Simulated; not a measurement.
## A convergence test on GeSe (Pnma): k mesh of the density

How far can the k mesh of the density be lowered for the gap of GeSe (Pnma)?

Method: DFT, PBE, plane waves, PAW.

The database entry behind the starting cell differs from later determinations by our own check (about 0.3 % short), so it need not match the best structure at ambient conditions.

## 1. The starting structure

The structure is orthorhombic, space group Pnma (No. 62). Conventional cell: a = 10.790 Å, b = 3.820 Å, c = 4.380 Å, α = 90.00°, β = 90.00°, γ = 90.00°. Ge has 3 Se at 2.54 to 2.58 Å nearest. Nearest to Se lie 3 Ge at 2.54 to 2.58 Å. Farther neighbours and most contacts between anions are not listed.

The cell and positions come from the Crystallography Open Database and are kept as given unless a step says otherwise. The default PAW set here is soft_2. Its files were made with PBE.

## 2. k mesh of the density: 1×2×2

input.yaml

```yaml
crystal:
  lattice:
    - [10.79, 0.0, 0.0]
    - [0.0, 3.82, 0.0]
    - [0.0, 0.0, 4.38]
  atoms:
    - { symbol: Ge, position: [0.121, 0.75, 0.894] }
    - { symbol: Ge, position: [0.621, 0.75, 0.606] }
    - { symbol: Ge, position: [0.379, 0.25, 0.394] }
    - { symbol: Ge, position: [0.879, 0.25, 0.106] }
    - { symbol: Se, position: [0.852, 0.75, 0.497] }
    - { symbol: Se, position: [0.352, 0.75, 0.003] }
    - { symbol: Se, position: [0.648, 0.25, 0.997] }
    - { symbol: Se, position: [0.148, 0.25, 0.503] }
kpoints:
  mp_grid: { grid: [1, 2, 2] }
  band_path:
    path:
      - [0.0, 0.0, 0.0]
      - [0.5, 0.0, 0.0]
      - [0.5, 0.5, 0.0]
      - [0.0, 0.5, 0.0]
      - [0.0, 0.0, 0.5]
      - [0.5, 0.0, 0.5]
      - [0.5, 0.5, 0.5]
      - [0.0, 0.5, 0.5]
      - [0.0, 0.0, 0.3333333333]
    npoints: 1
hamiltonian:
  xc: pbe
scf:
  occupations: { method: fixed }
  n_extra_bands: 6
output:
  eigenvalues: true
```

Started as:

```
> dft run input.yaml --threads 3 --pin off --max-ram 92160MiB --backend cuda --events-out ev --progress --plain --runs-dir out --devices 1 --max-vram 13GiB
```

Numbers of over 12 decimals in the logs are rounded to 6 here.

Output:

```text
scf.n_extra_bands = 6 over 60 filled bands (N_el = 120.0): the run solves 66 bands
GPUs: using 1 of 1 available (devices: 1).
Engine: dft, x86_64-unknown-linux-gnu
Pseudopotentials: kind: paw
Pseudopotential: Ge, paw, valence charge 14, recommended cutoff 420 eV (normal), Ge.paw
Pseudopotential: Se, paw, valence charge 16, recommended cutoff 420 eV (normal), Se.paw
Functional definition: PBE
  parameter kappa = 0.804
  parameter beta = 0.066725
  exchange = pbe_x(kappa = kappa, mu = beta*pi^2/3)
  correlation = pbe_c(beta = beta)
concurrent solve slots: 2 of 3 are kept, ahead of what memory takes: no pass of the eigensolver takes more rounds on 2
device memory: the entry about to start is reckoned to put 2.8 GiB on a device that reports 68.5 GiB free (of which the cap on the GPU budget leaves the run 13.0 GiB)
GPU FFT provider: cuFFT
GPU libraries: cuBLAS 13.8.2, cuFFT 12.4.0, cuSOLVER 12.3.4
Crystal: 8 atoms, lattice volume = 180.534 Å³
Basis set: ecut = 420 eV, 3547 PW (Γ)
Bands: 66, of which v1, the nominal top of the filled ones, is band 60 counted from 1 (59 counted from 0)
Symmetry: 8 space group operations
Space group: Pnma (ITA 62), of the structure as read, at distance tolerance 5.7e-5 Å
k-points: 4
Non-local potential: Ge, projectors of the file, l = 0: 2, l = 1: 2, l = 2: 3, l = 3: 1
Non-local potential: Se, projectors of the file, l = 0: 2, l = 1: 2, l = 2: 3, l = 3: 1
PAW form: soft (Blöchl's): semilocal exchange-correlation on the pseudo side does not see the compensation charge
PAW one-centre angular grid: Ge, 590 points (default); XC on 64 Gauss nodes
PAW one-centre angular grid: Se, 590 points (default); XC on 64 Gauss nodes
Initial density: superposition of atomic densities (neutral atoms: chi_scale 0, normalization atom), corrected by the library's trained network
Initial wavefunctions: pseudopotential atomic-orbital guess
GPU buffer pool allocated for 60750 grid points (all kernels)
GPU transforms: local potential and band sums: pruned to the plane-wave sphere, on 75×25×30
Functional: x = pbe(κ = 0.804, μ = 0.219515), c = pbe(β = 0.066725)
SCF iter   1: F=—  HF=-39056.520065 eV  |F-HF|=—  |Δ(HF+E_count)|=         —  Δρ=5.52e-3  dr2=1.19e-1  ethr=1.77e-3  ⟨swp⟩=5.0  Hψ=836  notcnv=0  defer=12
preconditioner: auto → Resta (q_TF=auto, 2.549 Å⁻¹)  ε∞=3.0  [insulator: Δε(μ)=0.725 eV  Ē_g=17.519 eV  n_scr=56 (ndim 8)  ℏωp=24.7 eV  f_vac=0.000  ε∞_Penn≈3.0]
SCF iter   2: F=—  HF=-39056.488300 eV  |F-HF|=—  |Δ(HF+E_count)|=   3.18e-2  Δρ=2.39e-3  dr2=1.73e-2  ethr=9.91e-5  ⟨swp⟩=2.0  Hψ=365  notcnv=0  defer=16
SCF iter   3: F=—  HF=-39056.484508 eV  |F-HF|=—  |Δ(HF+E_count)|=   3.79e-3  Δρ=8.67e-4  dr2=1.82e-3  ethr=1.44e-5  ⟨swp⟩=2.2  Hψ=502  notcnv=0  defer=16
SCF iter   4: F=—  HF=-39056.484343 eV  |F-HF|=—  |Δ(HF+E_count)|=   1.65e-4  Δρ=3.59e-4  dr2=2.58e-4  ethr=1.51e-6  ⟨swp⟩=2.0  Hψ=505  notcnv=0  defer=16
SCF iter   5: F=—  HF=-39056.484322 eV  |F-HF|=—  |Δ(HF+E_count)|=   2.05e-5  Δρ=7.87e-5  dr2=8.79e-6  ethr=2.15e-7  ⟨swp⟩=2.0  Hψ=329  notcnv=0  defer=7
SCF iter   6: F=—  HF=-39056.484548 eV  |F-HF|=—  |Δ(HF+E_count)|=   2.26e-4  Δρ=3.31e-5  dr2=1.46e-6  ethr=7.33e-9  ⟨swp⟩=2.0  Hψ=497  notcnv=0  defer=7
SCF iter   7: F=—  HF=-39056.484548 eV  |F-HF|=—  |Δ(HF+E_count)|=   1.53e-7  Δρ=1.11e-5  dr2=1.51e-7  ethr=1.22e-9  ⟨swp⟩=2.0  Hψ=417  notcnv=0  defer=7
SCF iter   8: F=-39056.484548 eV  HF=-39056.484548 eV  |F-HF|=1.10e-8  |Δ(HF+E_count)|=   2.04e-7  Δρ=2.13e-6  dr2=6.78e-9  ethr=8.33e-11  ⟨swp⟩=7.5  Hψ=887  notcnv=0
SCF 1 converged in 8 iterations: F = -39056.484548 eV  dr2 = 6.78e-9
[...]
device memory: the entry about to start is reckoned to put 3.0 GiB on a device that reports 67.8 GiB free (of which the cap on the GPU budget leaves the run 13.0 GiB)
NSCF: frozen V_eff on 9 k-points
SCF converged after 8 iterations
Free energy (F): -39056.484548 eV
Harris-Foulkes:  -39056.484548 eV  (|F-HF|=1.10e-8)
Internal energy: -39056.484548 eV  (E = F + TS)
E sigma→0 (E₀):  -39056.484548 eV
Fermi energy:    8.839598 eV
--- Per-component energies (eV) ---
  E_band       = -2043.327019
  E_kinetic    = 916.762765
  E_local      = -18640.355212  (includes V_loc(G=0)·N_el)
  E_nonlocal   = -725.231525
  E_hartree    = 8698.761453
  E_xc         = -719.795535
  E_vxc        = -651.161432  (∫ρ·V_xc dr)
  E_paw        = -15705.714993  (= ΣΔE_a)
  E_vpaw       = -340.862178  (= ΣTr[D̂ρ^β])
  E_aug_tail   = -0.001200  (compensation charges beyond the density's cutoff)
  E_ewald      = -12880.910302
  E_smearing   = -0.000000  (= −TS)
  E_closure    = -0.000000  (closes the sum)
  Σ components = -39056.484548   (vs F -39056.484548, Δ=0.00e0)
--- Band table (eV) ---
  k-point 0: bands = [... 56 lower, 7.6324, 7.7824, 8.1055, 8.8396, 9.5165, 11.5919, 11.6997, 11.7084, ... 2 higher]
  k-point 1: bands = [... 56 lower, 7.9202, 7.9202, 8.5309, 8.5309, 10.2499, 10.2499, 10.9607, 10.9607, ... 2 higher]
  k-point 2: bands = [... 56 lower, 7.4139, 7.4139, 7.7008, 7.7008, 10.0244, 10.0244, 10.1226, 10.1226, ... 2 higher]
  k-point 3: bands = [... 56 lower, 6.6303, 6.6303, 7.3591, 7.3591, 11.8610, 11.8610, 12.2060, 12.2060, ... 2 higher]
```

Wall time 7.2 s (1 × NVIDIA H100 80GB HBM3 (shared by 6 runs) with 3 threads of AMD EPYC 7R13 (Zen 3), shared host); peak memory 0.95 GiB; 3.8 s of CPU time.

Reading the cycles: dr2 is the Hartree energy of the density residual (eV), the measure of convergence; HF is the Harris–Foulkes estimate of the energy, which meets the free energy F at convergence.

This step gave:

```yaml
gap: 0.5874 eV
valence_top_at: k = (0.000, 0.000, 0.333)
conduction_bottom_at: Γ
least_direct_gap: 0.6769 eV
```

The gap is indirect, with the least direct gap 0.09 eV higher.

## 3. k mesh of the density: 2×4×4

input.yaml, as its differences from that of step 2:

```diff
@@ -15,3 +15,3 @@
 kpoints:
-  mp_grid: { grid: [1, 2, 2] }
+  mp_grid: { grid: [2, 4, 4] }
   band_path:
@@ -35 +35,5 @@
   eigenvalues: true
+  write_density: true
+  write_potential: true
+  elf: true
+  volumetric_format: npy
```

Output:

```text
[...]
GPUs: using 1 of 1 available (devices: 1).
[...]
GPU FFT provider: cuFFT
GPU libraries: cuBLAS 13.8.2, cuFFT 12.4.0, cuSOLVER 12.3.4
Crystal: 8 atoms, lattice volume = 180.534 Å³
Basis set: ecut = 420 eV, 3547 PW (Γ)
Bands: 66, of which v1, the nominal top of the filled ones, is band 60 counted from 1 (59 counted from 0)
[... 1 set-up line as in the run before ...]
[...]
k-points: 18 of 32
[...]
--- Band table (eV; the first three rows and the last of 18) ---
  k-point 0: bands = [... 56 lower, 7.5557, 7.7794, 8.0614, 8.7937, 9.5286, 11.5444, 11.6368, 11.6587, ... 2 higher]
  k-point 1: bands = [... 56 lower, 7.5078, 7.8733, 8.5459, 8.6624, 9.9320, 10.4118, 10.9888, 11.2972, ... 2 higher]
  k-point 2: bands = [... 56 lower, 7.8805, 7.8805, 8.4950, 8.4950, 10.2372, 10.2372, 10.9857, 10.9857, ... 2 higher]
  k-point 17: bands = [... 56 lower, 7.3853, 7.3853, 7.3853, 7.3853, 11.4481, 11.4481, 11.4481, 11.4481, ... 2 higher]
[key lines of the parts left out:]
SCF converged after 6 iterations
Free energy (F): -39057.959961 eV
Fermi energy:    8.793720 eV
```

Elapsed: 8.3 s, on 1 × NVIDIA H100 80GB HBM3 (shared by 6 runs) with 3 threads; peak memory 0.98 GiB; 9.4 s of CPU time.

Numbers from this step:

| Property | Result |
| --- | --- |
| gap | 0.6394 eV |
| valence top at | k = (0.000, 0.000, 0.333) |
| conduction bottom at | Γ |
| least direct gap | 0.7349 eV |

The gap is 0.639 eV, +0.052 eV from the run before at this level.

## 4. k mesh of the density: 2×6×6 (the default)

input.yaml, the sections that differ from step 3:

```yaml
kpoints:
  mp_grid: { grid: [2, 6, 6] }
  band_path:
    path:
      - [[0.0, 0.0, 0.0], [0.5, 0.0, 0.0], [0.5, 0.5, 0.0], [0.0, 0.5, 0.0], [0.0, 0.0, 0.0], [0.0, 0.0, 0.5], [0.5, 0.0, 0.5], [0.5, 0.5, 0.5], [0.0, 0.5, 0.5], [0.0, 0.0, 0.5]]
      - [[0.5, 0.0, 0.0], [0.5, 0.0, 0.5]]
      - [[0.0, 0.5, 0.0], [0.0, 0.5, 0.5]]
      - [[0.5, 0.5, 0.0], [0.5, 0.5, 0.5]]
    npoints: 10
scf:
  occupations: { method: fermi_dirac, width: 0.02 }
  n_extra_bands: 6
# crystal, hamiltonian, output: as in step 3
```

Output:

```text
[...]
GPUs: using 1 of 1 available (devices: 1).
[...]
GPU FFT provider: cuFFT
GPU libraries: cuBLAS 13.8.2, cuFFT 12.4.0, cuSOLVER 12.3.4
Crystal: 8 atoms, lattice volume = 180.534 Å³
Basis set: ecut = 420 eV, 3547 PW (Γ)
Bands: 66, of which v1, the nominal top of the filled ones, is band 60 counted from 1 (59 counted from 0)
[... 1 set-up line as in the run before ...]
[...]
k-points: 32 of 72
[...]
--- Band table (eV; the first three rows and the last of 32) ---
  k-point 0: bands = [... 56 lower, 7.5562, 7.7846, 8.0652, 8.7974, 9.5305, 11.5433, 11.6339, 11.6556, ... 2 higher]
  k-point 1: bands = [... 56 lower, 7.5495, 7.5908, 8.2485, 8.7089, 9.6775, 10.9821, 11.5239, 11.6550, ... 2 higher]
  k-point 2: bands = [... 56 lower, 7.4027, 8.3459, 8.3940, 8.8943, 9.9987, 10.3011, 10.4964, 10.9717, ... 2 higher]
  k-point 31: bands = [... 56 lower, 7.3891, 7.3891, 7.3891, 7.3891, 11.4494, 11.4494, 11.4494, 11.4494, ... 2 higher]
[key lines of the parts left out:]
SCF converged after 7 iterations
Free energy (F): -39057.912405 eV
Fermi energy:    9.219342 eV
```

Elapsed: 14 s, on 1 × NVIDIA H100 80GB HBM3 (shared by 6 runs) with 3 threads; peak memory 1.1 GiB; 7.7 s of CPU time.

This step gave:

```
gap                  : 0.6361 eV
valence top at       : k = (0.000, 0.000, 0.333)
conduction bottom at : Γ
least direct gap     : 0.7331 eV
```

The gap is 0.636 eV, −0.003 eV from the run before at this level.

## 5. k mesh of the density: 4×10×8

input.yaml, the sections that differ from step 4:

```yaml
kpoints:
  mp_grid: { grid: [4, 10, 8] }
  band_path:
    path:
      - [0.0, 0.0, 0.0]
      - [0.5, 0.0, 0.0]
      - [0.5, 0.5, 0.0]
      - [0.0, 0.5, 0.0]
      - [0.0, 0.0, 0.5]
      - [0.5, 0.0, 0.5]
      - [0.5, 0.5, 0.5]
      - [0.0, 0.5, 0.5]
      - [0.0, 0.0, 0.3333333333]
    npoints: 1
scf:
  occupations: { method: fixed }
  n_extra_bands: 6
output:
  eigenvalues: true
# crystal, hamiltonian: as in step 4
```

Output:

```text
[...]
GPUs: using 1 of 1 available (devices: 1).
[...]
GPU FFT provider: cuFFT
GPU libraries: cuBLAS 13.8.2, cuFFT 12.4.0, cuSOLVER 12.3.4
Crystal: 8 atoms, lattice volume = 180.534 Å³
Basis set: ecut = 420 eV, 3547 PW (Γ)
Bands: 66, of which v1, the nominal top of the filled ones, is band 60 counted from 1 (59 counted from 0)
[... 1 set-up line as in the run before ...]
[...]
k-points: 90 of 320
[...]
--- Band table (eV; the first three rows and the last of 90) ---
  k-point 0: bands = [... 56 lower, 7.5529, 7.7837, 8.0624, 8.7947, 9.5305, 11.5413, 11.6314, 11.6530, ... 2 higher]
  k-point 1: bands = [... 56 lower, 7.5522, 7.7709, 8.0596, 8.7557, 9.5993, 11.2402, 11.6315, 11.7251, ... 2 higher]
  k-point 2: bands = [... 56 lower, 7.5046, 7.8760, 8.5468, 8.6659, 9.9328, 10.4088, 10.9878, 11.2994, ... 2 higher]
  k-point 89: bands = [... 56 lower, 7.3872, 7.3872, 7.3872, 7.3872, 11.4481, 11.4481, 11.4481, 11.4481, ... 2 higher]
[key lines of the parts left out:]
SCF converged after 7 iterations
Free energy (F): -39057.942213 eV
Fermi energy:    8.828179 eV
```

Wall time 15 s (1 × NVIDIA H100 80GB HBM3 (shared by 6 runs) with 3 threads); peak memory 0.98 GiB; 13 s of CPU time.

This step gave:

```yaml
gap: 0.6381 eV
valence_top_at: k = (0.000, 0.000, 0.333)
conduction_bottom_at: Γ
least_direct_gap: 0.7358 eV
```

The gap is 0.638 eV, +0.002 eV from the run before at this level.

## 6. The series

Differences are against the last row; a negative gap means that bands overlap, and a run with a band path holds that path's time. Times are wall times on 1 × NVIDIA H100 80GB HBM3 (shared by 6 runs) with 3 threads of AMD EPYC 7R13 (Zen 3), shared host, good to a factor of about two.

```tsv
k mesh of the density	gap (eV)	direct gap (eV)	gap error (eV)	energy error (meV/atom)	irreducible k	time
1×2×2	0.587	0.677	−0.051	+182.2	4	7.2 s
2×4×4	0.639	0.735	+0.001	−2.2	18	8.3 s
2×6×6	0.636	0.733	−0.002	+3.7	32	14 s
4×10×8	0.638	0.736	+0.000	+0.0	90	15 s
```

## 7. Outcome

```
1×2×2  : 0.587 eV
2×4×4  : 0.639 eV
2×6×6  : 0.636 eV
4×10×8 : 0.638 eV
```

**Reading.** The gap holds to 0.02 eV from 2×4×4 on. At 1×2×2 the gap is off by −0.051 eV and the energy by +182 meV/atom. The gap is read over the mesh and added points near the edges, so meshes differ mainly through the density and, for a hybrid, the exchange operator.

[Paths, hosts, dates, memory and timing lines, banners, echoed tables and standing remarks are left out of the program output.]

[Logs are printed without paths, hosts, clocks, repeated set-up lines and the standing remarks that a program may print on its own settings, such as how far it seeks lower states.]

[Runs of the session that timed out or met a known fault of the program may be left out.]

[Cells called generated may have been cut or substituted from an entry of the Crystallography Open Database or the Materials Project.]

[Hosts, paths, dates, database ids (printed as entryN), source tags and the programs' standing remarks are cut or masked in the printed files.]
